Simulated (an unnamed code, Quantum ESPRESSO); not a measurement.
## Au: vibrational entropy S against temperature, fitted and tested on a withheld row

This is not the structure that Au takes at ambient pressure and room temperature (fcc); it is a model or a phase of other conditions.

System: Au, 2 Au in the cell, space group P6_3/mmc. Cell as run: a = 2.838, b = 2.838, c = 4.749 Å, angles 90.0, 90.0, 120.0°, 2 atoms.

Method: DFT LDA, scalar-relativistic, plane waves, GBRV ultrasoft pseudopotentials (Quantum ESPRESSO 7.5). Settings shared by all rows: cutoff 40 Ry, 15×15×8 k-mesh, Marzari-Vanderbilt occupations, smearing width 0.02 Ry, 3×3×2 q-mesh, acoustic sum rule “crystal”, DOS mesh 18×18×9. QE GBRV and the unnamed code, PseudoDojo differ by 0.8 cm⁻¹ in the root mean square and by 1.1 cm⁻¹ at most, 0.7 % of the highest mode compared (acoustic modes at Γ left out; ph.x's values are those before the sum rule); the two use different potentials, and the cell was not relaxed for the second set. These are harmonic frequencies at zero temperature: anharmonic shifts and linewidths and thermal expansion are left out. Spin-orbit coupling is left out, which can matter for the heavy elements here. The q mesh stands for a supercell only 8.5 Å across, so branches between the solved wavevectors are rough.

Harmonic thermodynamic functions per atom, summed over the density of states scaled to three modes an atom; melting is ignored.

Computed values, one withheld:

```
temperature (K)  vibrational entropy S (J/mol-atom/K)
              0                                  0.00
             50                                  8.74
            100                                 21.31
            200                                 37.12
            300                                 46.94
            400                                 54.01
            500                                     ?
            600                                 64.05
            700                                 67.88
            800                                 71.20
            900                                 74.13
           1000                                 76.75
```

What vibrational entropy S should the row at temperature = 500 K hold? Fit a suitable law to the other rows.

**Law.** At high temperature the harmonic entropy is S = 3R [ln(T/θ₀) + 1] + b/T², with kθ₀ the geometric mean of ħω, so S − 3R ln T is a straight line in 1/T² (3R = 24.943 J/(mol K), T in K). Only rows from 300 K up are used. In symbols, S − 3R ln T = c0 + c1 (10⁴/T²), with vibrational entropy S in J/mol-atom/K.

**Fit.** Least squares on 7 rows: the means are 0.0371096 for 10⁴/T² and -95.4916 for S − 3R ln T; the sums about the means are Sxx = 0.00829651 and Sxy = 0.017922. So c1 = Sxy/Sxx = 2.1602 and c0 = -95.4916 − c1 × 0.0371096 = -95.5718.

```
temperature (K)    10⁴/T²  S − 3R ln T  computed     fit  computed − fit
            300   0.11111     -95.3317     46.94  46.940           0.000
            400    0.0625     -95.4375     54.01  54.011          -0.001
            600  0.027778     -95.5112     64.05  64.049           0.001
            700  0.020408     -95.5262     67.88  67.879           0.001
            800  0.015625     -95.5369     71.20  71.199           0.001
            900  0.012346     -95.5449     74.13  74.130           0.000
           1000      0.01     -95.5529     76.75  76.753          -0.003
```

The intercept is 3R (1 − ln θ₀), so θ₀ = exp(1 − c0/3R) = 125 K, or 87.2 cm⁻¹.

**Prediction.** At temperature = 500 K, 10⁴/T² = 0.04, the fit gives S − 3R ln T = -95.4854, so the law predicts 59.528 J/mol-atom/K. The computed value is 59.53 J/mol-atom/K, within one unit of its last digit of the prediction. The row lies between fitted rows, so this is an interpolation.

Measured cost of this study's runs, whether or not they are used above (LDA, Au, 2 atoms, k-mesh 15×15×8, cutoff 40 Ry), on shared hosts:

| program | run | q-mesh | hardware | wall time |
| --- | --- | --- | --- | --- |
| Quantum ESPRESSO's pw.x | SCF | – | 4 MPI ranks of Arm Neoverse V2 | 12 s |
| Quantum ESPRESSO's ph.x | phonons by linear response | 3×3×2 | 4 MPI ranks of Arm Neoverse V2 | 37 min |
| Quantum ESPRESSO's matdyn.x | phonon density of states | 3×3×2 | 1 thread of Arm Neoverse V2 | 3.4 s |

Each time is that of one step. Some steps read the files of earlier runs, which need not all be listed here.

[Host names and launcher messages were left out of these logs when they were recorded.]

[Logs are printed without paths, hosts, clocks, repeated set-up lines and the standing remarks that a program may print on its own settings, such as how far it seeks lower states.]

[Hosts, paths, dates, database ids (printed as entryN), source tags and the programs' standing remarks are cut or masked in the printed files.]
